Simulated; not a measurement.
# Polarisability and absorbance of two-dimensional ZrSeS (model structure), part 2 of 2

A sheet has no bulk dielectric constant, so the results for ZrSeS (model structure) are given per area. The structure is a model built here, which may or may not match a known phase.

DFT, PBE, plane-wave PAW, default files, scalar-relativistic, independent-particle optical response without local fields.

So far: The starting structure; Relaxation.

## Step 3: Ground state and bands

First the ground state: is it a metal or has it a gap?

This step: DFT, PBE, plane-wave PAW, default files, scalar-relativistic, ground state.

input.yaml reads:

```yaml
crystal:
  lattice:
    - [3.7438410227, 3.0e-09, 0.0]
    - [-1.871920514, 3.2422614319, 0.0]
    - [0.0, 0.0, 29.8454194373]
  atoms:
    - { symbol: Zr, position: [0.0, 0.0, 0.3126678172] }
    - { symbol: Se, position: [0.6666666667, 0.3333333333, 0.3675145196] }
    - { symbol: S, position: [0.3333333333, 0.6666666667, 0.2662230562] }
  periodic: [true, true, false]
kpoints:
  mp_grid: { grid: [7, 7, 1] }
  band_path:
    path:
      - [0.0, 0.0, 0.0]
      - [0.5, 0.0, 0.0]
      - [0.33333333, 0.33333333, 0.0]
      - [0.0, 0.0, 0.0]
    npoints: 20
scf:
  occupations: { method: fermi_dirac, width: 0.05 }
  n_extra_bands: 7
hamiltonian:
  xc: pbe
  pseudopotentials: { kind: paw }
output:
  forces: true
  stress: true
  populations: true
  write_bands: true
  write_density: true
  write_potential: true
  elf: true
  volumetric_format: npy
```

The run is started by

```sh
$ dft run input.yaml --threads 4 --pin off --max-ram 8192MiB --backend cpu --events-out ev --progress --plain --runs-dir out
```

Numbers of over 12 decimals in the logs are rounded to 6 here.

Output:

```text
[...]
Crystal: 3 atoms, lattice volume = 362.279 Å³
Basis set: ecut = 420 eV, 7131 PW (Γ), exchange–correlation on 54×54×400 points (8 copies of the dense FFT grid, shifted against one another)
Bands: 24, of which v1, the nominal top of the filled ones, is band 17 counted from 1 (16 counted from 0)
Symmetry: 6 space group operations
[...]
k-points: 8 of 49 (time reversal used)
[...]
SCF iter   1: F=—  HF=-10559.354370 eV  |F-HF|=—  |Δ(HF+E_count)|=         —  Δρ=8.74e-4  dr2=1.71e-2  ethr=1.77e-3  ⟨swp⟩=12.9  Hψ=1446  notcnv=0  defer=1
[...]
SCF iter   8: F=-10559.353802 eV  HF=-10559.353802 eV  |F-HF|=7.18e-9  |Δ(HF+E_count)|=   1.78e-7  Δρ=1.28e-6  dr2=3.65e-9  ethr=2.94e-10  ⟨swp⟩=26.1  Hψ=1957  notcnv=0
SCF 1 converged in 8 iterations: F = -10559.353802 eV  dr2 = 3.65e-9
[...]
NSCF: frozen V_eff on 61 k-points
SCF converged after 8 iterations
Free energy (F): -10559.353802 eV
[...]
Internal energy: -10559.353748 eV  (E = F + TS)
E sigma→0 (E₀):  -10559.353775 eV
Entropy (-TS):   -0.000055 eV (-0.018 meV/atom)
Fermi energy:    -5.512596 eV
[...]
--- Forces (eV/Å), atoms counted from 1 ---
  atom   1  Zr     0.00000000    -0.00000000     0.00482834
  atom   2  Se    -0.00000000     0.00000000    -0.00213899
  atom   3  S      0.00000000    -0.00000000    -0.00267851
  max |Σ_I F_I| component: 1.08e-5 eV/Å
--- 2D stress c σ (N/m, compression-positive) ---
        0.008817      -0.000000       0.000000
       -0.000000       0.008817       0.000000
        0.000000       0.000000       0.000000
  P = ½ c Tr σ = 0.0088 N/m
--- Band table (eV; the first three rows and the last of 8) ---
  k-point 0: bands = [... 13 lower, -8.7119, -6.9740, -5.8713, -5.8713, -4.6129, -4.6129, -3.8050, -1.1434, ... 3 higher]
  k-point 1: bands = [... 13 lower, -8.6192, -7.1245, -6.5928, -6.3754, -4.5693, -4.0120, -3.4810, -1.8816, ... 3 higher]
  k-point 2: bands = [... 13 lower, -8.5002, -8.4698, -6.8283, -6.7282, -4.8802, -3.3710, -3.0954, -1.6574, ... 3 higher]
  k-point 7: bands = [... 13 lower, -8.8408, -8.0611, -7.9993, -7.4878, -3.9893, -3.4560, -3.0058, -1.5452, ... 3 higher]
  the weakly bound empty levels are not read free of the cell's end (no_gap_told)
--- Löwdin populations: 3 sites ---
  site symbol       q [e]
     0     Zr     11.2098
     1     Se     16.3002
     2      S      6.3555
  spilling = 0.003957 (of n_electrons = 34.000000)
```

Run time: 2.4 s. Hardware: 4 threads of AMD EPYC 9R45, shared host; peak memory 0.83 GiB.

Numbers from this step:

| Property | Result |
| --- | --- |
| free energy | -10559.3538 eV |
| Fermi energy | -5.513 eV |
| gap by band count | 0.7731 eV |
| electrons | 34 |
| symmetry operations | 6 |
| gap on the path | 0.7412 eV |
| least direct gap on the path | 1.258 eV |

There is a gap, 0.74 eV on the path, so no carriers' term is needed.

The electronic bands at the labelled points (eV, zero at the Fermi level; v1 is the highest filled band, c1 the lowest empty one):

| point | v4 | v3 | v2 | v1 | c1 | c2 | c3 | c4 |
| --- | --- | --- | --- | --- | --- | --- | --- | --- |
| Γ | -3.20 | -1.46 | -0.36 | -0.36 | 0.90 | 0.90 | 1.71 | 4.37 |
| halfway | -3.00 | -2.74 | -1.25 | -1.10 | 0.71 | 2.02 | 2.33 | 3.66 |
| M | -3.03 | -2.86 | -1.79 | -1.37 | 0.38 | 2.46 | 2.74 | 4.64 |
| halfway | -2.98 | -2.69 | -2.26 | -1.85 | 1.07 | 2.36 | 2.53 | 4.10 |
| K | -3.64 | -2.51 | -2.31 | -2.24 | 1.60 | 2.12 | 2.40 | 4.20 |
| halfway | -3.22 | -2.63 | -1.87 | -1.12 | 1.23 | 1.65 | 2.61 | 3.68 |
| Γ | -3.20 | -1.46 | -0.36 | -0.36 | 0.90 | 0.90 | 1.71 | 4.37 |

ELF in the ca plane at fractional y = 0.000, with atoms of Zr within 0.2 Å of it. It is the smooth field of the valence electrons, not physical close to the nuclei.

Values, 6 rows by 16 columns, each cell a mean:
```
0.00 0.00 0.00 0.00 0.02 0.09 0.39 0.67 0.26 0.12 0.02 0.00 0.00 0.00 0.00 0.00
0.00 0.00 0.00 0.01 0.12 0.48 0.35 0.30 0.43 0.50 0.15 0.01 0.00 0.00 0.00 0.00
0.00 0.00 0.00 0.02 0.29 0.72 0.65 0.25 0.67 0.71 0.36 0.04 0.00 0.00 0.00 0.00
0.00 0.00 0.00 0.02 0.25 0.69 0.58 0.20 0.63 0.68 0.31 0.03 0.00 0.00 0.00 0.00
0.00 0.00 0.00 0.00 0.07 0.33 0.31 0.50 0.33 0.37 0.09 0.01 0.00 0.00 0.00 0.00
0.00 0.00 0.00 0.00 0.01 0.05 0.43 0.55 0.27 0.08 0.01 0.00 0.00 0.00 0.00 0.00
```
Atoms in or near the plane, at fractional coordinates: Zr at (0.31, 0.00).

Valence density in the ca plane at fractional y = 0.000, with atoms of Zr within 0.2 Å of it. It is the smooth field of the valence electrons, not physical close to the nuclei.

Values in e/Å³, 6 rows by 16 columns, each cell a mean:
```
0.0 0.0 0.0 0.0 0.0 0.1 1.0 3.2 0.5 0.1 0.0 0.0 0.0 0.0 0.0 0.0
0.0 0.0 0.0 0.0 0.0 0.1 0.3 0.6 0.2 0.1 0.0 0.0 0.0 0.0 0.0 0.0
0.0 0.0 0.0 0.0 0.0 0.2 0.3 0.2 0.3 0.2 0.0 0.0 0.0 0.0 0.0 0.0
0.0 0.0 0.0 0.0 0.0 0.2 0.3 0.2 0.3 0.2 0.0 0.0 0.0 0.0 0.0 0.0
0.0 0.0 0.0 0.0 0.0 0.1 0.4 1.2 0.3 0.1 0.0 0.0 0.0 0.0 0.0 0.0
0.0 0.0 0.0 0.0 0.0 0.0 1.3 3.5 0.6 0.0 0.0 0.0 0.0 0.0 0.0 0.0
```
Atoms in or near the plane, at fractional coordinates: Zr at (0.31, 0.00).

## Step 4: Spectrum

The spectrum is a sum over vertical transitions between filled and empty bands at the fixed density, so many empty bands are needed.

This step: DFT, PBE, plane-wave PAW, default files, scalar-relativistic, independent-particle optical response without local fields.

input.yaml, the sections that differ from step 3:

```yaml
kpoints:
  mp_grid: { grid: [7, 7, 1] }
scf:
  occupations: { method: fixed }
output:
  optics:
    e_range: [0, 15]
    de: 0.05
    sigma: 0.1
    nscf_kmesh: { grid: [18, 18, 1] }
    bands: { spectra_wanted_up_to: 15 }
# crystal, hamiltonian: as in step 3
```

Output:

```text
[...]
Crystal: 3 atoms, lattice volume = 362.279 Å³
Basis set: ecut = 420 eV, 7131 PW (Γ)
Bands: 21, of which v1, the nominal top of the filled ones, is band 17 counted from 1 (16 counted from 0)
Symmetry: 6 space group operations
[...]
k-points: 8 of 49 (time reversal used)
[...]
SCF iter   1: F=—  HF=-10559.354189 eV  |F-HF|=—  |Δ(HF+E_count)|=         —  Δρ=8.68e-4  dr2=1.65e-2  ethr=1.77e-3  ⟨swp⟩=6.5  Hψ=842  notcnv=0  defer=16
[...]
SCF iter  11: F=-10559.353862 eV  HF=-10559.353862 eV  |F-HF|=1.09e-11  |Δ(HF+E_count)|=  1.22e-10  Δρ=2.88e-8  dr2=8.69e-12  ethr=1.00e-12  ⟨swp⟩=11.6  Hψ=821  notcnv=0
SCF 1 converged in 11 iterations: F = -10559.353862 eV  dr2 = 8.69e-12
[...]
output.optics: what the bands over the 78 summed would add to eps1, eps2 and the energy-loss function is held between a lower and an upper bound (5 Lanczos steps). eps1, eps2 and their loss function (loss_summed_bands) are given on every row as the summed bands alone make them. Along an axis, on a row where the two bounds hold the loss function to about 1 % of the greater of itself and 0.5 % of |1/eps|, its cell (loss_completed) is given, with the completed eps1 and eps2 that it is formed of (a cell that is left empty reads nan in the table and null in the record). The two bounds hold it so along every axis on all 301 rows up to 15.000 eV. [rest of the remark cut]
SCF converged after 11 iterations
Free energy (F): -10559.353862 eV
[...]
Internal energy: -10559.353862 eV  (E = F + TS)
E sigma→0 (E₀):  -10559.353862 eV
Fermi energy:    -5.871262 eV
[...]
--- Band table (eV; the first three rows and the last of 8) ---
  k-point 0: bands = [... 13 lower, -8.7118, -6.9739, -5.8713, -5.8713, -4.6129, -4.6129, -3.8049, -1.1434]
  k-point 1: bands = [... 13 lower, -8.6191, -7.1245, -6.5927, -6.3753, -4.5692, -4.0120, -3.4809, -1.8815]
  k-point 2: bands = [... 13 lower, -8.5001, -8.4697, -6.8282, -6.7281, -4.8801, -3.3710, -3.0954, -1.6573]
  k-point 7: bands = [... 13 lower, -8.8408, -8.0610, -7.9992, -7.4877, -3.9893, -3.4559, -3.0058, -1.5451]
```

Elapsed: 23 s, on 4 threads; peak memory 1.5 GiB; 89 s of CPU time.

This step gave:

| Quantity | Value |
| --- | --- |
| static polarisability along x | 6.460 Å |
| onset (0.5 % absorbance, or the direct gap if higher) | 1.258 eV |
| strongest absorbance peak | 1.944 eV |
| peak absorbance | 18.85 % |
| least direct gap on the mesh | 1.258 eV |
| bands summed | 78 |
| spectra valid up to | 21.21 eV |
| program's estimate of the k-sum error in Im epsilon | 0.1 % |
| electrons in the f-sum | 20.92 |

The absorbance of the free sheet, E ∥ x or y has structure finer than the step of the table below, so its rows give means over 0.5 eV, whole bins alone (the curve runs from 0 to 15 eV). Peaks (eV: height): 1.95: 18.8, 4.00: 9.03, 5.35: 17.9, 7.30: 9.18, 8.65: 12.4, 12.25: 10.9.

The absorbance of the free sheet, E ∥ x or y by photon energy; means over each step:

photon energy (eV), absorbance of the free sheet, E ∥ x or y (%) and a bar:
```
      0.5        0.0 
      1.0        0.2 
      1.5        4.4 ########
      2.0       14.4 ###########################
      2.5        5.5 ##########
      3.0        2.8 #####
      3.5        4.2 ########
      4.0        8.3 ###############
      4.5       10.3 ###################
      5.0       14.8 ############################
      5.5       16.2 ##############################
      6.0       13.7 #########################
      6.5        8.1 ###############
      7.0        6.6 ############
      7.5        8.1 ###############
      8.0        7.4 ##############
      8.5        9.2 #################
      9.0        9.4 #################
      9.5        8.6 ################
     10.0        9.0 #################
     10.5        7.6 ##############
     11.0        7.4 ##############
     11.5        8.5 ################
     12.0        8.3 ################
     12.5        8.7 ################
     13.0        8.2 ###############
     13.5        5.7 ###########
     14.0        5.1 #########
     14.5        5.7 ###########
```

The Im polarisability per area, E ∥ x or y has structure finer than the step of the table below, so its rows give means over 0.5 eV, whole bins alone (the curve runs from 0 to 15 eV). Peaks (eV: height): 1.95: 19.0, 5.35: 6.49.

Im polarisability per area, E ∥ x or y against photon energy; means over each step:

| photon energy (eV) | Im polarisability per area, E ∥ x or y (Å) |
| --- | --- |
| 0.5 | 0 |
| 1.0 | 0.225 |
| 1.5 | 4.77 |
| 2.0 | 13.6 |
| 2.5 | 3.74 |
| 3.0 | 1.53 |
| 3.5 | 1.98 |
| 4.0 | 3.55 |
| 4.5 | 4.05 |
| 5.0 | 5.51 |
| 5.5 | 5.59 |
| 6.0 | 4.21 |
| 6.5 | 2.15 |
| 7.0 | 1.59 |
| 7.5 | 1.85 |
| 8.0 | 1.57 |
| 8.5 | 1.87 |
| 9.0 | 1.81 |
| 9.5 | 1.56 |
| 10.0 | 1.56 |
| 10.5 | 1.23 |
| 11.0 | 1.15 |
| 11.5 | 1.27 |
| 12.0 | 1.20 |
| 12.5 | 1.20 |
| 13.0 | 1.08 |
| 13.5 | 0.706 |
| 14.0 | 0.602 |
| 14.5 | 0.660 |

Table of Re polarisability per area, E ∥ x or y by photon energy:

| photon energy (eV) | Re polarisability per area, E ∥ x or y (Å) |
| --- | --- |
| 0.0 | 6.46 |
| 0.5 | 6.80 |
| 1.0 | 8.43 |
| 1.5 | 10.4 |
| 2.0 | -1.10 |
| 2.5 | -1.80 |
| 3.0 | 0.853 |
| 3.5 | 2.99 |
| 4.0 | 2.38 |
| 4.5 | 4.69 |
| 5.0 | 1.45 |
| 5.5 | -1.31 |
| 6.0 | -2.71 |
| 6.5 | -2.07 |
| 7.0 | -0.725 |
| 7.5 | -0.870 |
| 8.0 | -0.631 |
| 8.5 | 0.320 |
| 9.0 | -0.893 |
| 9.5 | -0.602 |
| 10.0 | -0.927 |
| 10.5 | -0.871 |
| 11.0 | -0.548 |
| 11.5 | -0.628 |
| 12.0 | -0.654 |
| 12.5 | -0.969 |
| 13.0 | -1.05 |
| 13.5 | -1.01 |
| 14.0 | -0.869 |
| 14.5 | -0.816 |
| 15.0 | -0.933 |

## Step 5: Static response with local fields

Perturbation theory gives the static response with local fields and the functional's kernel, and it needs no empty bands.

This step: DFT, PBE, plane-wave PAW, default files, scalar-relativistic, static field response by perturbation theory with local fields.

input.yaml: that of step 4 with these lines changed.

```diff
@@ -17,8 +17,2 @@
   pseudopotentials: { kind: paw }
-output:
-  optics:
-    e_range: [0, 15]
-    de: 0.05
-    sigma: 0.1
-    nscf_kmesh: { grid: [18, 18, 1] }
-    bands: { spectra_wanted_up_to: 15 }
+dielectric: {}
```

Output:

```text
[...]
Crystal: 3 atoms, lattice volume = 362.279 Å³
Basis set: ecut = 420 eV, 7131 PW (Γ), exchange–correlation on 54×54×400 points (8 copies of the dense FFT grid, shifted against one another)
Bands: 21, of which v1, the nominal top of the filled ones, is band 17 counted from 1 (16 counted from 0)
Symmetry: 6 space group operations
k-points: 16 of 49 (irreducible under 2 space group operations, time reversal used)
[...]
SCF iter   1: F=—  HF=-10559.354608 eV  |F-HF|=—  |Δ(HF+E_count)|=         —  Δρ=8.67e-4  dr2=1.68e-2  ethr=1.77e-3  ⟨swp⟩=6.6  Hψ=1732  notcnv=0  defer=32
[...]
SCF iter  10: F=-10559.353796 eV  HF=-10559.353796 eV  |F-HF|=1.38e-9  |Δ(HF+E_count)|=   1.78e-9  Δρ=1.07e-7  dr2=3.06e-11  ethr=1.00e-12  ⟨swp⟩=11.8  Hψ=1656  notcnv=0
SCF 1 converged in 10 iterations: F = -10559.353796 eV  dr2 = 3.06e-11
[...]
DFPT response loops at Γ: preconditioner auto → none (the input reference at scf.mixing.eps_inf says where Resta's filter doesn't serve); β = 0.50; Broyden in place of MSR1
── the response to a field inside a basis, on 10×10×1 k-points: an SCF that follows is theirs, and a resumed run solves both again ──
Bands: 18, of which v1, the nominal top of the filled ones, is band 17 counted from 1 (16 counted from 0)
k-points: 30
[...]
Eigensolver: Dense (30 Hₖ)
SCF iter   1: F=—  HF=-10559.354632 eV  |F-HF|=—  |Δ(HF+E_count)|=         —  Δρ=1.40e-4  dr2=1.60e-4  ethr=1.00e-1
[...]
SCF iter   6: F=-10559.354607 eV  HF=-10559.354607 eV  |F-HF|=3.87e-9  |Δ(HF+E_count)|=   1.42e-7  Δρ=2.39e-6  dr2=9.38e-9  ethr=1.16e-9
SCF 1 converged in 6 iterations: F = -10559.354607 eV  dr2 = 9.38e-9
[...]
SCF converged after 10 iterations
Free energy (F): -10559.353796 eV
[...]
Internal energy: -10559.353796 eV  (E = F + TS)
E sigma→0 (E₀):  -10559.353796 eV
Fermi energy:    -5.871332 eV
[...]
--- Band table (eV; the first three rows and the last of 16) ---
  k-point 0: bands = [... 13 lower, -8.7119, -6.9740, -5.8713, -5.8713, -4.6129, -4.6129, -3.8050, -1.1434]
  k-point 1: bands = [... 13 lower, -8.6192, -7.1245, -6.5928, -6.3754, -4.5693, -4.0120, -3.4810, -1.8816]
  k-point 2: bands = [... 13 lower, -8.5002, -8.4698, -6.8283, -6.7282, -4.8802, -3.3711, -3.0954, -1.6575]
  k-point 15: bands = [... 13 lower, -8.5759, -8.3095, -7.5435, -7.0193, -4.4646, -3.4736, -2.8573, -1.6528]
--- Dielectric response (ions clamped): 3 representative field directions + reference, inside a basis on a mesh of 100 k-points (Σ response iterations 18) ---
  ε∞ (high-frequency dielectric tensor):
        3.555919    -0.000000     0.000000
       -0.000000     3.555919     0.000000
        0.000000     0.000000     1.165947
  α∞ (the layer's polarisability for a field applied outside it; Å, Gaussian; ε∞ is over the cell's 29.845 Å):
        6.070366    -0.000000     0.000000
       -0.000000     6.070366     0.000000
        0.000000     0.000000     0.394128
  Born effective charges Z* (e; rows j = field, columns β = displacement):
    site 0:
         7.22947   -0.00000   -0.00000
        -0.00000    7.22947   -0.00000
         0.00000    0.00000    0.35008
    site 1:
        -3.47792    0.00000   -0.00000
         0.00000   -3.47792   -0.00000
        -0.00000   -0.00000   -0.14198
    site 2:
        -3.75154   -0.00000    0.00000
         0.00000   -3.75154    0.00000
        -0.00000   -0.00000   -0.20810
  Z* charge neutrality: 3.964e-3 e pre-enforcement
  solved inside a basis spanned on kpoints, on 10×10×1 k-points transformed towards the longest dipole: ε∞ is read to err by 1.3e-2, Z* by 6.2e-2 e (field_mesh: kpoints solves on kpoints); Z* is corrected for what the basis lacks
```

Run time: 15 s. Hardware: 4 threads; peak memory 1.3 GiB.

This step gave:

```
static polarisability along x : 6.070 Å
```

Polarisability per area with local fields (Å):

```
6.07 0.00 0.00
0.00 6.07 0.00
0.00 0.00 0.39
```

Diagonal elements. Born, by row:

| atom | Z*xx (e) | Z*yy (e) | Z*zz (e) |
| --- | --- | --- | --- |
| Zr1 | 7.229 | 7.229 | 0.35 |
| Se2 | -3.478 | -3.478 | -0.142 |
| S3 | -3.752 | -3.752 | -0.208 |

The principal values of the polarisability per area with local fields are 0.39, 6.07 and 6.07 Å.

## Step 6: What came out

| Property | Result |
| --- | --- |
| gap on the path | 0.741 eV |
| least direct gap on the path | 1.26 eV |
| static polarisability along x | 6.46 Å |
| onset (0.5 % absorbance, or the direct gap if higher) | 1.26 eV |
| strongest absorbance peak | 1.94 eV |
| peak absorbance | 18.8 % |
| static polarisability along x (static response with local fields) | 6.07 Å |

**Reading.** At this level (PBE, independent particles) the ZrSeS sheet has a static in-plane polarisability of 6.46 Å (6.07 Å with local fields) and absorbs 8.8 % of green light at normal incidence. The gap is indirect (0.74 eV), so absorption without phonons can begin only at the direct gap of 1.26 eV. Lines 0.1 eV wide carry a tail of absorption under the direct gap, past the threshold already at 1.18 eV. In the base run the highest peak of the absorbance is 18.8 % of normally incident light, at 1.94 eV (E ∥ x, up to 15 eV). With local fields and the functional's kernel the static response is 6.07 against 6.46 for independent particles (-6 %). In the base spectrum excitons and phonon-assisted transitions are missing, and so are local fields; PBE gaps are as a rule too small, which pulls the onset down and the polarisability up. In the base run ε includes the program's bounded estimate of what the bands above those summed add. In the base run the cell is 29.8 Å high, and the in-plane polarisability is (ε − 1) times that height over 4π; a run in another cell uses its own height.

[Logs are printed without paths, hosts, clocks, repeated set-up lines and the standing remarks that a program may print on its own settings, such as how far it seeks lower states.]

[Hosts, paths, dates, database ids (printed as entryN), source tags and the programs' standing remarks are cut or masked in the printed files.]
